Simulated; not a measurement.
# Angle-resolved view of bilayer NbS2Br2

How far below the vacuum do the levels of bilayer NbS2Br2 lie, and where along the normal do they sit?

Program: an electronic-structure code. Level of theory: DFT, LDA, plane-wave PAW, default files, scalar-relativistic, in the first sound run; inputs show where later runs differ. Results are calculated unless marked as measured.

Report form: the programs' logs are mostly left out.

## 1. Starting point

The cell holds 20 atoms: 8 S, 8 Br and 4 Nb. Its edges and angles: a = 6.624 Å, b = 6.624 Å, c = 25.815 Å, α = 90.0°, β = 90.0°, γ = 119.6°. It derives from NbS2Br2. How the cell was made: sheets cut from a layered crystal; 2 sheets. Regions: L1, 1 atom (1 S); L2, 2 atoms (2 Br); L3, 1 atom (1 S); mid, 2 atoms (2 S); rest, 14 atoms (4 Nb, 4 S and 6 Br). Vacuum lies along c.

## 2. Bands by layer

This is the main run. States are solved along the surface zone's path and weighed by where they lie along the normal, since photoemission sees the top layers.

File input.yaml:

```yaml
crystal:
  lattice:
    - [6.6243185221, 1.0e-10, 0.0]
    - [-3.271995555, 5.7598299429, 0.0]
    - [0.0, 0.0, 25.8150256442]
  atoms:
    - { symbol: S, position: [0.3159605247, 0.3159605247, 0.6902645777] }
    - { symbol: Br, position: [0.1849010368, 0.7785265834, 0.6702808677] }
    - { symbol: Br, position: [0.7785265834, 0.1849010368, 0.6702808677] }
    - { symbol: S, position: [0.5662955561, 0.5662955561, 0.6465234975] }
    - { symbol: Nb, position: [0.4217230051, 0.169664788, 0.6133027872] }
    - { symbol: Nb, position: [0.169664788, 0.4217230051, 0.6133027872] }
    - { symbol: S, position: [0.0254655869, 0.0254655869, 0.5790627163] }
    - { symbol: Br, position: [0.4072630925, 0.8161789937, 0.557296647] }
    - { symbol: Br, position: [0.8161789937, 0.4072630925, 0.557296647] }
    - { symbol: S, position: [0.2775752653, 0.2775752653, 0.5360739772] }
    - { symbol: S, position: [0.646327527, 0.646327527, 0.4639260228] }
    - { symbol: Br, position: [0.5166396998, 0.1077237986, 0.442703353] }
    - { symbol: Br, position: [0.1077237986, 0.5166396998, 0.442703353] }
    - { symbol: S, position: [0.8984372054, 0.8984372054, 0.4209372837] }
    - { symbol: Nb, position: [0.7542380043, 0.5021797872, 0.3866972128] }
    - { symbol: Nb, position: [0.5021797872, 0.7542380043, 0.3866972128] }
    - { symbol: S, position: [0.3576072362, 0.3576072362, 0.3534765025] }
    - { symbol: Br, position: [0.7390017555, 0.1453762089, 0.3297191323] }
    - { symbol: Br, position: [0.1453762089, 0.7390017555, 0.3297191323] }
    - { symbol: S, position: [0.6079422676, 0.6079422676, 0.3097354223] }
kpoints:
  mp_grid: { grid: [6, 6, 1] }
scf:
  occupations: { method: fermi_dirac, width: 0.02 }
  n_extra_bands: 26
hamiltonian:
  xc: lda
  pseudopotentials: { kind: paw }
output:
  forces: true
  write_potential: true
  volumetric_format: []
  dos:
    projected:
      site_lists:
        layer_1: [0]
        layer_2: [1, 2]
        layer_3: [3]
        middle: [9, 10]
        other_layers: [4, 5, 6, 7, 8, 11, 12, 13, 14, 15, 16, 17, 18, 19]
    de: 0.05
    e_range: [-30, 12]
    method: { smearing: { sigma: 0.12, scheme: gaussian } }
  eigenstates:
    kpoints:
      - [0.5, 0.0, 0.0]
      - [0.45, 0.0, 0.0]
      - [0.4, 0.0, 0.0]
      - [0.35, 0.0, 0.0]
      - [0.3, 0.0, 0.0]
      - [0.25, 0.0, 0.0]
      # [... 28 more points ...]
      - [0.0625, 0.0625, 0.0]
      - [0.03125, 0.03125, 0.0]
    e_range: [-8.0, 6.0]
    unfold:
      supercell_matrix: [[1, 0, 0], [0, 1, 0], [0, 0, 1]]
      layers:
        axis: 3
        edges: [0.154787, 0.403817, 0.405917, 0.594083, 0.596182, 0.845211]
```

On the command line:

```sh
dft run input.yaml --threads 8 --pin off --max-ram 20480MiB --backend cpu --events-out ev --progress --plain --runs-dir out
```

The job ended after 61 s (8 threads of Arm Neoverse V1, shared host; peak memory 5.2 GiB).

This step gave:

```yaml
free_energy: -46294.9224 eV
fermi_energy: 0.7962 eV
symmetry_operations: 4
gap_on_the_k_mesh: 1.222 eV
zero_of_energy: valence-band maximum
share_of_occupied_states_in_no_projected_shell: 0.0096 of the occupied states in the window
ionisation_potential_upper_face: 5.606 eV
upper_vacuum_level_less_the_lowest_empty_level_kohn_sham_affinity: 4.384 eV
ionisation_potential_lower_face: 5.606 eV
```

A(k,E), total over k along the path and E. Zero: valence-band maximum.

Ten even steps from '0' (0.4 eV⁻¹) to '9' (12.4 eV⁻¹), each cell a mean:
```
111111111111122222222111111111
444444444444554444444444333444
667788998887655444556777889999
667777888888888888765556777788
666555555555555666666676444555
333333322233332222344433443322
000000000000001111000000000000
000000000000000000000000000000
222211111112222222222211111111
001111111110000111111122222111
555555555555544334444433344555
555667788888889999866555556778
777888888888887666788777788988
666655555555445666667877776555
766666544555555444556787766554
988655555545666777665567755555
556777655566677777777666677665
555556788887766666655544445678
444444444444556666665555555544
555544333333333333334455554333
111222333322222111111111122333
000000000000000000000000000000
```
Columns: k along the path (Å⁻¹) from 0 to 2.04 (not evenly spaced); rows upwards: E (eV) from -7.07 to 4.36.

A(k,E), top over k along the path and E. Zero: valence-band maximum.

Ten even steps from '_' (0.09 eV⁻¹) to '@' (4.03 eV⁻¹), each cell a mean:
```
..........................::::::::::::::::..................
++====================++++++====================----========
****##%%%%@@@@@@@@@@%%##****++++++++++****####%%%%@@@@@@@@@@
########%%%%%%%%%%%%@@@@%%%%%%%%%%%%%%##**++++**##%%%%%%%%%%
####****++++++++++++++++++****************####**++====++++++
------------::::::::--------::::::::--======----====----::::
____________________________..........______________________
____________________________________________________________
::::::::::..........::::::::::::::::::::::::::::............
____..................________..............::::::::::......
==========================--------------------::------======
++++++++++****##############%%@@@@%%##**++++========++**####
########%%%%################**++++++**####********##%%%%####
++++**++++==++++++++++========++++++++++**########**++++++++
****++****++========++++==============++++**####****++++====
######++================++++++********++++++++****++========
==++++******++++++++++**********************++++********++++
==========++******####****++++++++++++++++++====----==++****
========================++++++++++++++++++======++++++++====
========------::::::--::::::----------------========----::::
__........::::::::::::................................::::::
____________________________________________________________
```
Columns: k along the path (Å⁻¹) from 0 to 2.04 (not evenly spaced); rows upwards: E (eV) from -7.07 to 4.36.

A(k,E), middle over k along the path and E. Zero: valence-band maximum.

Ten even steps from '_' (0.17 eV⁻¹) to '@' (4.89 eV⁻¹), each cell a mean:
```
..........................::::::::::::......................
--------------::::------------------------------::::::::::::
====++++**************++++====--------==++++++++************
++++++++++++++******++++++++********++++==--====++++++++++**
================================================------======
----------::::::::::::--::::::::::::::--====----------::::::
________________________________..__________________________
____________________________________________________________
............................................................
______..............__________________......::::::::::......
++++++++++****************++++================--====++******
********####%%%%%%%%%%%%%%%%@@@@@@@@%%****++++++++**####%%%%
########%%@@%%%%%%%%%%%%%%%%##******##%%%%########%%%%@@%%%%
**####**++++++++++++++++++++++******####%%%%########**++++++
##**********++++++++++++==++++++==++++++**##%%%%####**++++==
@@@@%%**++++++++++++==**##############********####**++++++++
****########**************##################****######******
++++++++**##%%@@@@@@@@%%%%####**********++++======++**##%%@@
============----------==++******************++++========----
++++++++++======--======----------------====++****++======--
::::::::----========------::::::::::::::::::::::::----======
____________________________________________________________
```
Columns: k along the path (Å⁻¹) from 0 to 2.04 (not evenly spaced); rows upwards: E (eV) from -7.07 to 4.36.

Peaks of A(k,E) at the labelled points: for each region the eleven nearest the zero at most, each over 6 % of that point's highest, and the highest may be left out; weight and spread sum the levels within three half widths or 0.3 eV, so near peaks share levels. Peaks of the spectral function, the first 40 of 132 rows:

| point | weight on | E (eV) | A (1/eV) | weight near the peak | rms spread of levels (eV) |
| --- | --- | --- | --- | --- | --- |
| S | total | -2.51 | 10.44 | 4 | 0.099 |
| S | total | -2.19 | 10.55 | 6 | 0.163 |
| S | total | -1.91 | 11.21 | 6 | 0.146 |
| S | total | -1.59 | 8.842 | 4 | 0.182 |
| S | total | -1.15 | 8.902 | 4 | 0.097 |
| S | total | -0.19 | 4.869 | 2 | 0.067 |
| S | total | -0.11 | 4.847 | 2 | 0.067 |
| S | total | 1.63 | 7.632 | 5 | 0.138 |
| S | total | 1.89 | 11.11 | 5 | 0.164 |
| S | total | 2.33 | 9.779 | 5 | 0.133 |
| S | total | 2.81 | 11.24 | 6 | 0.179 |
| S | top | -2.51 | 2.983 | 1.148 | 0.1 |
| S | top | -2.19 | 3.267 | 1.869 | 0.164 |
| S | top | -1.91 | 3.245 | 1.75 | 0.142 |
| S | top | -1.59 | 2.579 | 1.057 | 0.171 |
| S | top | -1.15 | 2.508 | 1.087 | 0.094 |
| S | top | -0.19 | 1.662 | 0.689 | 0.067 |
| S | top | -0.11 | 1.648 | 0.689 | 0.067 |
| S | top | 1.65 | 2.208 | 1.578 | 0.13 |
| S | top | 1.89 | 3.846 | 1.778 | 0.166 |
| S | top | 2.33 | 3.525 | 1.771 | 0.127 |
| S | top | 2.81 | 3.842 | 1.988 | 0.173 |
| S | middle | -2.51 | 4.387 | 1.674 | 0.096 |
| S | middle | -2.19 | 3.938 | 2.22 | 0.162 |
| S | middle | -1.89 | 4.633 | 2.14 | 0.135 |
| S | middle | -1.59 | 3.6 | 1.849 | 0.195 |
| S | middle | -1.17 | 3.815 | 1.779 | 0.1 |
| S | middle | -0.19 | 1.467 | 0.589 | 0.067 |
| S | middle | -0.11 | 1.472 | 0.589 | 0.067 |
| S | middle | 1.61 | 3.147 | 1.511 | 0.138 |
| S | middle | 1.89 | 3.184 | 1.339 | 0.156 |
| S | middle | 2.35 | 2.566 | 1.376 | 0.14 |
| S | middle | 2.53 | 2.512 | 1.752 | 0.205 |
| Γ | total | -2.83 | 11.34 | 5 | 0.109 |
| Γ | total | -2.09 | 12.6 | 7 | 0.152 |
| Γ | total | -1.79 | 11.75 | 7 | 0.183 |
| Γ | total | -1.27 | 13.77 | 6 | 0.105 |
| Γ | total | -0.27 | 5.471 | 2 | 0.052 |
| Γ | total | 1.59 | 5.012 | 2 | 0.09 |
| Γ | total | 1.93 | 8.613 | 4 | 0.14 |

The DOS has structure finer than the step of the table below, so its rows give means over 1 eV, whole bins alone (the curve runs from -18.0 to 5.25 eV). Peaks (eV: height): total -14.6: 25.5, -2.1: 25.8, 2.8: 24.2, 3.1: 23.5; Br 4p -3.4: 11.9, -2.8: 9.59, -2.1: 18.0, 3.1: 2.97; S 3p -5.4: 8.57, -4.5: 11.4, -1.1: 6.77, 3.1: 6.06; Nb 4d -2.8: 3.16, -0.2: 7.29, 1.9: 10.8, 2.8: 15.2; S 3s -15.7: 11.7, -11.0: 12.8.

* holds the states left over by the projection beside any projected weight of its own. DOS against E, zero at the valence-band maximum; means over each step; 7 of 8 lines; values in states/eV/cell:

| E (eV) | total | Br 4p | S 3p | Nb 4d | S 3s | Nb 5p* | Nb 5s |
| --- | --- | --- | --- | --- | --- | --- | --- |
| -17 | 6.9e-4 | 0 | 4.6e-5 | 0 | 3.4e-4 | 4.2e-6 | 1.8e-4 |
| -16 | 7.86 | 0.0303 | 0.899 | 0.401 | 5.20 | 0.102 | 0.783 |
| -15 | 14.7 | 0.0926 | 0.249 | 0.631 | 0.656 | 0.0519 | 0.416 |
| -14 | 1.47 | 0.00329 | 0.00839 | 0.0996 | 0.00279 | 0.00143 | 0.00107 |
| -13 | 0 | 0 | 0 | 0 | 0 | 0 | 0 |
| -12 | 0.352 | 0.00553 | 0.0424 | 0.0313 | 0.266 | 0.00176 | 4.0e-5 |
| -11 | 7.65 | 0.0725 | 0.722 | 0.717 | 6.07 | 0.0333 | 6.5e-4 |
| -10 | 4.3e-4 | 0 | 3.0e-5 | 4.3e-5 | 3.5e-4 | 0 | 0 |
| -9 | 0 | 0 | 0 | 0 | 0 | 0 | 0 |
| -8 | 0 | 0 | 0 | 0 | 0 | 0 | 0 |
| -7 | 0.182 | 0.0324 | 0.108 | 0.0166 | 0.0103 | 0.00267 | 0.0100 |
| -6 | 10.1 | 2.00 | 5.60 | 1.02 | 0.454 | 0.179 | 0.656 |
| -5 | 14.5 | 3.80 | 7.68 | 1.84 | 0.590 | 0.299 | 0.190 |
| -4 | 17.8 | 9.36 | 4.83 | 2.76 | 0.324 | 0.278 | 0.0962 |
| -3 | 15.9 | 8.28 | 4.36 | 2.56 | 0.309 | 0.236 | 0.0947 |
| -2 | 20.4 | 13.3 | 4.09 | 2.50 | 0.150 | 0.226 | 0.0448 |
| -1 | 9.23 | 4.35 | 3.44 | 1.23 | 0.0383 | 0.119 | 0.0145 |
| 0 | 3.96 | 0.710 | 0.493 | 2.62 | 0.0122 | 0.113 | 0.00728 |
| 1 | 1.75 | 0.104 | 0.784 | 0.682 | 0.0368 | 0.0973 | 0.00369 |
| 2 | 14.9 | 1.52 | 4.46 | 7.61 | 0.150 | 0.743 | 0.0334 |
| 3 | 19.4 | 2.37 | 4.67 | 10.8 | 0.292 | 1.04 | 0.0732 |
| 4 | 7.03 | 0.537 | 2.71 | 2.44 | 0.615 | 0.627 | 0.0627 |

Sums over each group's atoms; a table of it gives point samples, which can step over narrow peaks. DOS of the group against E, zero at the valence-band maximum; 7 of 14 lines; values in states/eV:

| E (eV) | other layers: Br 4p | other layers: S 3p | other layers: Nb 4d | layer 2: Br 4p | middle: S 3p | other layers: S 3s | layer 1: S 3p |
| --- | --- | --- | --- | --- | --- | --- | --- |
| -16 | 0.0441 | 0.633 | 0.169 | 0.0105 | 0.327 | 3.50 | 0.137 |
| -14 | 0 | 0 | 0 | 0 | 0 | 0 | 0 |
| -12 | 0 | 0 | 0 | 0 | 0 | 0 | 0 |
| -10 | 0 | 0 | 0 | 0 | 0 | 0 | 0 |
| -8 | 0 | 0 | 0 | 0 | 0 | 0 | 0 |
| -6 | 1.73 | 2.51 | 0.960 | 0.455 | 1.65 | 0.144 | 0.577 |
| -4 | 7.88 | 1.77 | 2.78 | 2.33 | 0.884 | 0.109 | 0.322 |
| -2 | 11.8 | 2.16 | 2.84 | 4.41 | 0.852 | 0.0795 | 0.556 |
| 0 | 0.814 | 0.347 | 3.46 | 0.186 | 0.148 | 0.00700 | 0.0666 |
| 2 | 1.36 | 2.28 | 8.81 | 0.490 | 0.965 | 0.0581 | 0.903 |
| 4 | 0.242 | 0.844 | 1.46 | 0.0784 | 0.242 | 0.211 | 0.224 |

Simulated valence spectra by photon energy, shown to 13 eV, since a deeper line would dwarf them at some energies; the 100 % can be that line's tail at the edge; this run's widths, added to any smearing of the DOS itself: Gaussian 0.3 eV, Lorentzian 0.2 eV. The intensity by binding energy, zero at the valence-band maximum; values in % of the maximum within 13 eV:

| binding energy (eV) | 21.2 eV | 40.8 eV | 1486.7 eV | 5414.7 eV | 5950 eV |
| --- | --- | --- | --- | --- | --- |
| -1 | 1.27 | 1.39 | 1.23 | 1.12 | 1.11 |
| 0 | 19.4 | 21.8 | 16.4 | 11.7 | 11.4 |
| 1 | 38.0 | 40.4 | 38.1 | 35.3 | 35.1 |
| 2 | 98.6 | 98.9 | 98.5 | 98.3 | 98.3 |
| 3 | 64.3 | 69.6 | 64.8 | 61.8 | 61.8 |
| 4 | 68.9 | 71.1 | 70.9 | 70.2 | 70.2 |
| 5 | 40.0 | 50.7 | 43.4 | 39.0 | 39.0 |
| 6 | 24.9 | 32.2 | 28.3 | 26.4 | 26.6 |
| 7 | 1.84 | 2.34 | 2.22 | 2.19 | 2.21 |
| 8 | 0.695 | 0.993 | 1.01 | 1.11 | 1.13 |
| 9 | 0.410 | 0.818 | 0.922 | 1.13 | 1.16 |
| 10 | - | 1.54 | 1.86 | 2.40 | 2.48 |
| 11 | - | 50.1 | 54.9 | 67.5 | 69.1 |
| 12 | - | 2.29 | 3.34 | 4.69 | 4.86 |

Maxima picked by a test of local sharpness, so broad peaks and shoulders can be missing; peaks within 0.45 eV of a curve's cut are left out. Valence peaks, by row:

| photon energy (eV) | binding energy (eV) | height (% of the maximum within 13 eV) | main shell | its share (%) |
| --- | --- | --- | --- | --- |
| 21.2 | 3.574 | 76.13 | Br 4p | 74.79 |
| 21.2 | 2.074 | 100 | Br 4p | 80.51 |
| 21.2 | 0.2241 | 26.64 | Nb 4d | 64.98 |
| 40.8 | 15.77 | 45.09 | S 3s | 80.16 |
| 40.8 | 14.72 | 33.38 | Br 4s | 73.31 |
| 40.8 | 11.07 | 55.66 | S 3s | 83.87 |
| 40.8 | 5.424 | 52.02 | S 3p | 52.73 |
| 40.8 | 4.424 | 74.11 | Br 4p | 45.11 |
| 40.8 | 3.524 | 79.54 | Br 4p | 63.55 |
| 40.8 | 2.824 | 72.98 | Br 4p | 56.65 |
| 40.8 | 2.074 | 100 | Br 4p | 71.36 |
| 40.8 | 0.2241 | 30.01 | Nb 4d | 68.11 |
| 1487 | 15.77 | 58.46 | S 3s | 78.2 |
| 1487 | 14.72 | 143.6 | Br 4s | 94.55 |
| 1487 | 11.07 | 59.85 | S 3s | 90.35 |
| 1487 | 3.574 | 77.26 | Br 4p | 75.81 |
| 1487 | 2.074 | 100 | Br 4p | 82.84 |
| 1487 | 0.2241 | 22.37 | Nb 4d | 55.05 |
| 5415 | 15.77 | 81.36 | S 3s | 73.36 |
| 5415 | 14.72 | 312 | Br 4s | 97.53 |
| 5415 | 11.07 | 73.21 | S 3s | 94.5 |
| 5415 | 3.574 | 76.08 | Br 4p | 83.94 |
| 5415 | 2.074 | 100 | Br 4p | 90.33 |
| 5415 | 0.2241 | 15.84 | Br 4p | 56.31 |
| 5950 | 15.77 | 84.37 | S 3s | 72.68 |
| 5950 | 14.72 | 334.2 | Br 4s | 97.67 |
| 5950 | 11.07 | 75.01 | S 3s | 94.67 |
| 5950 | 3.574 | 76.12 | Br 4p | 84.14 |
| 5950 | 2.074 | 100 | Br 4p | 90.59 |
| 5950 | 0.2241 | 15.5 | Br 4p | 57.77 |

From the valence-band maximum. Planar mean, electrostatic potential against z:

| z (Å) | planar mean, electrostatic potential (eV) |
| --- | --- |
| 0.0 | 5.61 |
| 0.5 | 5.61 |
| 1.0 | 5.61 |
| 1.5 | 5.61 |
| 2.0 | 5.61 |
| 2.5 | 5.61 |
| 3.0 | 5.61 |
| 3.5 | 5.61 |
| 4.0 | 5.61 |
| 4.5 | 5.61 |
| 5.0 | 5.60 |
| 5.5 | 5.60 |
| 6.0 | 5.57 |
| 6.5 | 5.45 |
| 7.0 | 4.84 |
| 7.5 | 2.24 |
| 8.0 | -3.41 |
| 8.5 | -7.71 |
| 9.0 | -6.12 |
| 9.5 | -6.25 |
| 10.0 | -7.80 |
| 10.5 | -6.14 |
| 11.0 | -6.67 |
| 11.5 | -7.71 |
| 12.0 | -2.72 |
| 12.5 | 2.28 |
| 13.0 | 3.67 |
| 13.5 | 0.966 |
| 14.0 | -5.12 |
| 14.5 | -7.98 |
| 15.0 | -5.76 |
| 15.5 | -7.10 |
| 16.0 | -7.64 |
| 16.5 | -5.32 |
| 17.0 | -7.18 |
| 17.5 | -6.85 |
| 18.0 | -0.900 |
| 18.5 | 3.54 |
| 19.0 | 5.18 |
| 19.5 | 5.52 |
| 20.0 | 5.59 |
| 20.5 | 5.60 |
| 21.0 | 5.60 |
| 21.5 | 5.61 |
| 22.0 | 5.61 |
| 22.5 | 5.61 |
| 23.0 | 5.61 |
| 23.5 | 5.61 |
| 24.0 | 5.61 |
| 24.5 | 5.61 |
| 25.0 | 5.61 |
| 25.5 | 5.61 |

(Continued in part 2 of 3.)

[Logs are printed without paths, hosts, clocks, repeated set-up lines and the standing remarks that a program may print on its own settings, such as how far it seeks lower states.]

[Hosts, paths, dates, database ids (printed as entryN), source tags and the programs' standing remarks are cut or masked in the printed files.]

[Maps of the electrostatic potential energy from the program leave out the sawtooth potential of an applied field or a dipole correction, so their vacuum need not be flat; work functions include it.]
